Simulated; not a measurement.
# Calculated records

```
! title: GdInPt: parallel and opposed starts
! method: PBE with U = 6 eV on Gd f; plane-wave spin-polarised DFT, collinear, PAW, self-consistent single point; PAW set soft_1 (and 2 further levels or steps)
! program: unnamed code
! settings of one run: cutoff 420 eV, 8×8×8 k-mesh, Fermi-Dirac occupations, smearing width 0.05 eV, search for lower states off, start orbitals atoms, PAW set soft 1
! cost: 3 runs, 33 min in all on 8 threads of Arm Neoverse V1, shared host (the runs of this entry)
! notes: The run is spin-polarised, with a total moment of 22.43 μB a cell. The program’s warnings: filled band counts differ across k points. Functional: PBE with U = 6 eV on Gd f. The cell is a computed entry of a database, at its computed volume; whether it is the phase that this substance takes at low temperature was not checked, so the results belong to this structure alone. The program’s own search for lower states was off in the run that this rests on. The 4f shell is half filled, so it carries no orbital moment to first order.
! lowest state found: ferromagnetic (initial ferro +++)
! largest site moment in that state: 7.20 μB
! net moment a cell in that state: 22.4 μB
! next state: ferrimagnetic, 16.1 meV a magnetic atom higher
CELL_PARAMETERS angstrom
8.23751 0.00000 0.00000
-4.11875 7.13389 0.00000
0.00000 0.00000 4.30824
ATOMIC_POSITIONS crystal
Gd 0.59244 0.59244 0.50000
Gd 0.00000 0.40756 0.50000
Gd 0.40756 0.00000 0.50000
In 0.25048 0.25048 0.00000
In 0.00000 0.74952 0.00000
In 0.74952 0.00000 0.00000
Pt 0.00000 0.00000 0.50000
Pt 0.33333 0.66667 0.00000
Pt 0.66667 0.33333 0.00000
```

[Logs and program files are shortened in this print: banners, set-up blocks, solver, clock and traceback lines can be left out without a mark of their own.]

[Logs are printed without paths, hosts, clocks, repeated set-up lines and the standing remarks that a program may print on its own settings, such as how far it seeks lower states.]

[Hosts, paths, dates, database ids (printed as entryN), source tags and the programs' standing remarks are cut or masked in the printed files.]

[Where a cell is said to come from a database of computed structures, the database is the Materials Project.]
